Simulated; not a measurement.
**Where P_C puts its levels in the gap of SiC (F-43m)**

Wanted: the transition levels of a substitutional impurity in SiC (F-43m), from a cell of 54 host atoms with 1 C taken out and 1 P put in.

Main program and level: unnamed code; place-levels on r2SCAN runs: charge-transition levels and formation energies with image-charge correction and potential alignment at the atomic sites; PAW set soft_1.

The experiments to compare with:

For SiC, cubic 3C zincblende (literature value), “Insight into the structural, elastic and electronic properties of a new orthorhombic 6O-SiC polytype” (2020, pmc:7200658) quotes earlier work: band gap (indirect gap) 2.4 eV [literature value; measurement temperature and method not stated].

### Step 1. Starting point

The cell holds 54 atoms: 27 Si, 26 C and 1 P. Cell: a = 9.242 Å, b = 9.242 Å, c = 9.242 Å, α = 60.0°, β = 60.0°, γ = 60.0°. It derives from SiC (space group F-43m). Nearest the centre at fractional (0.417, 0.417, 0.417): P28 at 0.00 Å, Si29 at 1.89 Å, Si33 at 1.89 Å, Si45 at 1.89 Å, Si27 at 1.89 Å, C46 at 3.08 Å, C34 at 3.08 Å, C16 at 3.08 Å.

Coordinates:

```xyz
54
Lattice="0.0000 6.5349 6.5349 6.5349 0.0000 6.5349 6.5349 6.5349 0.0000" Properties=species:S:1:pos:R:3 pbc="T T T"
Si    0.0000    0.0000    0.0000
C     1.0891    1.0891    1.0891
Si    2.1783    2.1783    0.0000
C     3.2674    3.2674    1.0891
Si    4.3566    4.3566    0.0000
C     5.4457    5.4457    1.0891
Si    2.1783    0.0000    2.1783
C     3.2674    1.0891    3.2674
Si    4.3566    2.1783    2.1783
C     5.4457    3.2674    3.2674
Si    6.5349    4.3566    2.1783
C     7.6240    5.4457    3.2674
Si    4.3566    0.0000    4.3566
C     5.4457    1.0891    5.4457
Si    6.5349    2.1783    4.3566
C     7.6240    3.2674    5.4457
Si    8.7132    4.3566    4.3566
C     9.8023    5.4457    5.4457
Si    0.0000    2.1783    2.1783
C     1.0891    3.2674    3.2674
Si    2.1783    4.3566    2.1783
C     3.2674    5.4457    3.2674
Si    4.3566    6.5349    2.1783
C     5.4457    7.6240    3.2674
Si    2.1783    2.1783    4.3566
C     3.2674    3.2674    5.4457
Si    4.3566    4.3566    4.3566
P     5.4457    5.4457    5.4457
Si    6.5349    6.5349    4.3566
C     7.6240    7.6240    5.4457
Si    4.3566    2.1783    6.5349
C     5.4457    3.2674    7.6240
Si    6.5349    4.3566    6.5349
C     7.6240    5.4457    7.6240
Si    8.7132    6.5349    6.5349
C     9.8023    7.6240    7.6240
Si    0.0000    4.3566    4.3566
C     1.0891    5.4457    5.4457
Si    2.1783    6.5349    4.3566
C     3.2674    7.6240    5.4457
Si    4.3566    8.7132    4.3566
C     5.4457    9.8023    5.4457
Si    2.1783    4.3566    6.5349
C     3.2674    5.4457    7.6240
Si    4.3566    6.5349    6.5349
C     5.4457    7.6240    7.6240
Si    6.5349    8.7132    6.5349
C     7.6240    9.8023    7.6240
Si    4.3566    4.3566    8.7132
C     5.4457    5.4457    9.8023
Si    6.5349    6.5349    8.7132
C     7.6240    7.6240    9.8023
Si    8.7132    8.7132    8.7132
C     9.8023    9.8023    9.8023
```

Screening for the image-charge correction: ε∞ = 7.06, ε0 = 10.43, computed on the host (DFPT, PBEsol, on the r2SCAN cell), and a cell off the functional's own equilibrium shifts the ionic part.

The cell's shortest repeat is 9.2 Å.

### Step 2. What was run first

Levels follow from differences of total energies between charge states, each relaxed by itself.

Each atom starts 0.05 Å or so off its site in a random direction: a symmetric start keeps its symmetry, and would miss off-centre moves and Jahn–Teller distortions. Forces are taken on a 2×2×2 shifted mesh. The cell holds 1 electron more than the neutral one, with a uniform background that keeps it neutral on the whole.

The sampling was tested on the host first: at the k-points planned (1x1x1 shifted 0.25 0.25 0.25) its energy lies 0.119 eV an atom from the dense-mesh value, so the final energies take a denser sampling.

One state's input; the others differ in charge, spin, start and seed, and in occupations where the table says so.

The input, qm1.relax/input.yaml:

```yaml
crystal:
  lattice:
    - [0.0, 2.17829624, 2.17829624]
    - [2.17829624, 0.0, 2.17829624]
    - [2.17829624, 2.17829624, 0.0]
  atoms:
    - { symbol: Si, position: [0.0, 0.0, 0.0] }
    - { symbol: C, position: [0.25, 0.25, 0.25] }
  supercell: [3, 3, 3]
  defects: [{ substitution: { at: 27, symbol: P } }]
total_charge: -1
basis:
  ecutwfc: 500
  xc_grid: 2
hamiltonian:
  xc: r2scan
  pseudopotentials: { kind: paw, paw: { folder: soft_1 } }
kpoints:
  mp_grid: { grid: [2, 2, 2], shift: [0.5, 0.5, 0.5] }
scf:
  occupations: { method: fixed }
  max_iter: 60
output:
  forces: true
  charged_corrections: { epsilon: 7.06, static_epsilon: 10.43 }
relax:
  f_tol: 0.02
  max_steps: 80
  random_displacement: { amplitude: 0.05, seed: 6161 }
checkpoint:
  write: "../qm1.relax.run"
  compress: false
  write_wavefunctions: true
  write_every: 100000
```

Started as:

```console
$ dft run input.yaml --threads 4 --pin off --max-ram 7536MiB --backend cpu --events-out ev --progress --plain --runs-dir out
```

The run of this state that the levels use, under r2SCAN:

The input, qm1.point/input.yaml:

```yaml
crystal:
  checkpoint: "../qm1.relax.run"
  host: checkpoint
total_charge: -1
basis:
  ecutwfc: 500
  xc_grid: 2
hamiltonian:
  xc: r2scan
  pseudopotentials: { kind: paw, paw: { folder: soft_1 } }
kpoints:
  mp_grid: { grid: [2, 2, 2], shift: [0.5, 0.5, 0.5] }
scf:
  occupations: { method: fixed }
  max_iter: 60
output:
  forces: true
  eigenvalues: true
  charged_corrections:
    epsilon: 7.06
    static_epsilon: 10.43
    defect_position: [0.416667, 0.416667, 0.416667]
  eigenstates: { localisation: true }
  populations: true
  band_densities: [{ bands: [v1, v1] }, { bands: [c1, c1] }]
  write_density: true
  write_potential: true
  volumetric_format: npy
checkpoint:
  read: "../qm1.relax.run"
  write: "../qm1.point.run"
  compress: false
  write_wavefunctions: false
  write_every: 100000
```

Relaxations under r2SCAN at a 2×2×2 shifted mesh; times on 4 threads of Intel Xeon 6975P-C (Granite Rapids), shared host:

```tsv
charge	moment (μB)	occupations	outcome	steps	largest displacement against the far atoms (Å)	time
−1	0	fixed	converged	5	0.26	57 s
0	1	fixed	converged	5	0.25	2.5 min
+1	0	fixed	converged	5	0.24	68 s
−1	2	fixed	converged	12	0.33	4.8 min
```

Single points under r2SCAN at a 2×2×2 shifted mesh; times on 4 threads of Intel Xeon 6975P-C (Granite Rapids), shared host:

```tsv
charge	moment (μB)	occupations	outcome	time
−1	0	fixed	converged	11 s
0	1	fixed	converged	22 s
+1	0	fixed	converged	12 s
−1	2	fixed	converged	25 s
```

Distances (Å) from P28 to the nearest atoms after relaxation with r2SCAN:

```tsv
charge	moment (μB)	1.	2.	3.	4.	5.	6.
−1	0	Si 2.13	Si 2.14	Si 2.14	Si 2.14	C 3.11	C 3.11
−1	2	Si 2.13	Si 2.13	Si 2.14	Si 2.17	C 3.08	C 3.08
0	1	Si 2.13	Si 2.13	Si 2.13	Si 2.13	C 3.11	C 3.11
+1	0	Si 2.12	Si 2.12	Si 2.12	Si 2.12	C 3.11	C 3.11
```

### Step 3. Placing the levels, r2SCAN

A charged cell interacts with its images and the background, and its potential has another zero than the host's. place-levels removes the first by a point-charge model, screened by the static dielectric constant since the ions have relaxed around the charge, and the second by comparing potentials at atoms far from the defect.

The host is a run of the defect-free crystal in the same cutoffs, grids and k-points, so that basis and sampling errors cancel in part in the differences. The host is run in a cell of 2 atoms on a matching mesh. Its band edges are searched through the zone by a band path, so the gap is smaller than, or equal to, that on the mesh. Chemical potentials are energies per atom of C (diamond) and P (black phosphorus), run with the same functional and cutoff. Carbon is taken as diamond, which semilocal functionals can put about 0.1 eV an atom over graphite.

The input, levels.point.yaml:

```yaml
host:
  run: host.point.run
states: [qm1.point.run, q0_M1.point.run, qp1.point.run, qm1_M2.point.run]
geometry_from:
  qm1.point.run: qm1.relax.run
  q0_M1.point.run: q0_M1.relax.run
  qp1.point.run: qp1.relax.run
  qm1_M2.point.run: qm1_M2.relax.run
  host.point.run: host.relax.run
chemical_potentials:
  C:
    energy: -251.553391
    dataset: "<sha256 of the dataset>"
  P:
    energy: -759.166194
    dataset: "<sha256 of the dataset>"
epsilon: 7.06
static_epsilon: 10.43
vertical:
  - { from: qm1.point.run, to: qm1.point_neutral.run }
  - { from: qp1.point.run, to: qp1.point_neutral.run }
  - { from: qm1_M2.point.run, to: qm1_M2.point_neutral.run }
```

Started as:

```console
$ dft place-levels levels.point.yaml -- --threads 4 --pin off --max-ram 7536MiB
```

Numbers of over 12 decimals in the logs are rounded to 6 here.

Log:

```text
[... repeated set-up lines and file paths are left out, and long positions are rounded to six places ...]
(+1/0) 1.770 eV above the valence edge (+1.951 eV without the band-filling correction), in the conduction band; not on the lower envelope
(0/-1) 1.749 eV above the valence edge (+2.330 eV without the band-filling correction), in the conduction band; not on the lower envelope
(+1/-1) 1.760 eV above the valence edge (+2.140 eV without the band-filling correction), in the conduction band: charges between them are lowest nowhere
formation energy of charge +1: +1.005 eV with the Fermi level at the valence edge
formation energy of charge 0: +2.775 eV with the Fermi level at the valence edge
formation energy of charge -1: +4.524 eV with the Fermi level at the valence edge
vertical -1 to 0: no energy, since no alignment is typed
  the change from vertical[0].from (qm1.point.run) to vertical[0].to (qm1.point_neutral.run): by its potential at epsilon 7.06 it stands at 0.286 0.285 0.285, with an rms radius of about 4.9 Å (2.8 2.8 2.8 Å across the planes of the cell's vectors); [...]
vertical +1 to 0: no energy, since no alignment is typed
  the change from vertical[1].from (qp1.point.run) to vertical[1].to (qp1.point_neutral.run): by its potential at epsilon 7.06 it stands at 0.293 0.294 0.294, with an rms radius of about 4.8 Å (2.8 2.8 2.7 Å across the planes of the cell's vectors); [...]
vertical -1 to 0: no energy, since no alignment is typed
  the change from vertical[2].from (qm1_M2.point.run) to vertical[2].to (qm1_M2.point_neutral.run): by its potential at epsilon 7.06 it stands at 0.255 0.276 0.276, with an rms radius of about 3.4 Å (2.0 2.0 2.0 Å across the planes of the cell's vectors); [...]
  edges by r2scan, gap 1.710 eV; the host is sampled to repeats of 18.48 Å
  the defect's cells are sampled to repeats of 18.48 Å, like sampling
  charge +1: -24581.9029 eV with its correction of +0.409 eV, at epsilon 10.43, aligned at sites: +0.1670 eV, mean over 19 atomic sites at or beyond 4.62 Å from the defect at [0.4167, 0.4167, 0.4167], with +0.000000 for the charge's moments and without [...]
  charge 0: +0.000 eV for its dipole among its images, +0.000 omitted
  charge -1: -24558.8667 eV with its correction of -0.049 eV, at epsilon 10.43, aligned at sites: +0.2916 eV, mean over 19 atomic sites at or beyond 4.62 Å from the defect at [0.4167, 0.4167, 0.4167], with +0.000000 for the charge's moments and without [...]
  charge -1: states[3] (qm1_M2.point.run) stands 0.787 eV higher, with a moment of 2.00 μB against 0.00
  of states[2] (qp1.point.run): it parts from the run at its places by a charge that spreads by about 2.8 Å along one vector (1.3 Å or more is wide), by its potential at epsilon 7.06, taken for that of held ions (one typed too small widens it), where the cell [...]
  of states[1] (q0_M1.point.run): a band-filling correction moves a carrier to the host's band edge, which changes its energy by -0.181 eV; stability_check_not_made
  of states[0] (qm1.point.run): it parts from the run at its places by a charge that spreads by about 2.8 Å along one vector (1.3 Å or more is wide), by its potential at epsilon 7.06, taken for that of held ions (one typed too small widens it), where the cell [...]
  of states[3] (qm1_M2.point.run): it parts from the run at its places by a charge that spreads by about 2 Å along one vector (1.3 Å or more is wide), by its potential at epsilon 7.06, taken for that of held ions (one typed too small widens it), where the [...]
  of vertical[0].from (qm1.point.run): it parts from the run at its places by a charge that spreads by about 2.8 Å along one vector (1.3 Å or more is wide), by its potential at epsilon 7.06, taken for that of held ions (one typed too small widens it), where [...]
  of vertical[0].to (qm1.point_neutral.run): stability_check_not_made
  of vertical[1].from (qp1.point.run): it parts from the run at its places by a charge that spreads by about 2.8 Å along one vector (1.3 Å or more is wide), by its potential at epsilon 7.06, taken for that of held ions (one typed too small widens it), where [...]
  of vertical[1].to (qp1.point_neutral.run): stability_check_not_made
  of vertical[2].from (qm1_M2.point.run): its moments are held at its close (magnetization.spin_locking), by a field of 0.407 eV a Bohr magneton, and its energy and levels are of the state that this holds: a run that lets them go can end lower; [...]
  of vertical[2].to (qm1_M2.point_neutral.run): stability_check_not_made
```

Wall time 0.32 s (4 threads of Intel Xeon 6975P-C (Granite Rapids), shared host).

Levels between the charges placed, in eV above the valence top:

```tsv
	gap (eV)	(+1/0)	(0/−1)
r2SCAN	1.71	1.77	1.75
```

Corrections by state:

```tsv
charge	moment (μB)	image terms and alignment (eV)	band filling (eV)	ε used	over the lowest of its charge, as the program ranks them, band filling apart (eV)
+1	0.0	0.409	-	10.43	0.000
0	1.0	0.000	-0.181	-	0.000
−1	0.0	-0.049	-0.761	10.43	0.000
−1	2.0	-0.053	-	10.43	0.787
```

The charged structures listed were also run neutral, and place-levels reads from each pair, by the potential or the spins, how wide the charge is by which they differ; that can be the carrier of either run.

```tsv
charge	rms radius (Å)	spread where it is widest against the cell (Å)	wide from (Å)	reading
+1	4.8	2.75	1.31	wide
−1	4.9	2.82	1.31	wide
```

The neutral runs of these pairs need not share the spin of the lowest neutral state, and very wide values only mean spread over the cell.

From the program's caveats on the states, each cut to its opening words:

- charge +1, −1: it parts from the run at its places by a charge that spreads by about 2.8 Å along one vector (1.3 Å or more is wide), by its potential at epsilon 7.06, taken [...]
- charge 0 (1 μB): a band-filling correction moves a carrier to the host's band edge, which changes its energy by -0.181 eV
- charge 0 (1 μB), −1 (2 μB): flagged: stability check not made
- charge −1: a band-filling correction moves a carrier to the host's band edge, which changes its energy by -0.761 eV
- charge −1 (2 μB): it parts from the run at its places by a charge that spreads by about 2 Å along one vector (1.3 Å or more is wide), by its potential at epsilon 7.06, taken for [...]
- charge −1 (2 μB): its moments are held at its close (magnetization.spin_locking), by a field of 0.407 eV a Bohr magneton, and its energy and levels are of the state that this [...]
- charge −1 (2 μB): filled levels lie above empty ones at the fixed electron count

Formation energies (eV), elemental references (Δμ(C) = 0.00 eV, Δμ(P) = 0.00 eV):

```tsv
charge	Fermi level at the valence top	at the conduction bottom
+1	1.00	2.71
0	2.78	2.78
−1	4.52	2.81
```

### Step 4. What came out

```
gap of the host                                                             : 1.71 eV (r2SCAN)
level (plus 1/0)                                                            : 1.77 eV above the valence top, past the conduction bottom, not a change between lowest states (1.95 eV above the valence top without the band-filling term)
level (0/minus 1)                                                           : 1.75 eV above the valence top, past the conduction bottom, not a change between lowest states (2.33 eV above the valence top without the band-filling term)
lowest of the charges placed, just above the valence top (0.02 eV)          : +1
lowest of the charges placed, just below the conduction bottom (0.02 eV)    : +1
lowest formation energy at mid-gap of the charges run, elemental references : 1.86 eV
```

In words: Of the charges placed (−1, 0 and +1), +1 is the lowest from 0.02 eV above the valence top to 0.02 eV below the conduction bottom, a gap of 1.71 eV. Charges above +1 were not placed, so these runs say nothing of levels that involve them. States placed: +1 at 0 μB; 0 at 1 μB; −1 at 0 μB and 2 μB. Other spin states or structures, where not listed, weren't placed. The program finds carriers beyond a band edge of the host and adds a band-filling term at charge −1 (-0.76 eV) and 0 (-0.18 eV); steps to such a charge show no bound level, and a defect level inside a band would be read the same way. P is taken at its element; compounds, which aren't counted here, bound the chemical potentials and would shift these formation energies. What this leaves open: r2SCAN makes the gap too small and tends to spread out bound carriers.

Computed beside measured:

```
                             quantity  measured           r2SCAN
band gap (least gap of the host) (eV)       2.4  1.71 (-0.69 eV)
```

Measured values from pmc:7200658 (2020).

**Verdict.** The band gap is off by -0.69 eV: a clear miss. Local and semilocal functionals usually give gaps below the measured ones. Zero-point and thermal motion shift the measured gap.

[Logs are printed without paths, hosts, clocks, repeated set-up lines and the standing remarks that a program may print on its own settings, such as how far it seeks lower states.]

[Hosts, paths, dates, database ids (printed as entryN), source tags and the programs' standing remarks are cut or masked in the printed files.]

[Where a table of states has a column of steps, it counts the stored structures, which are thinned; the runs took as many ionic steps or more.]

[A defect's name tells the site on which it was built; relaxed atoms can leave that site.]

[For some hosts the program warned that the k-mesh of the response run may be too coarse for force constants and the static dielectric constant; such warnings are not shown here.]
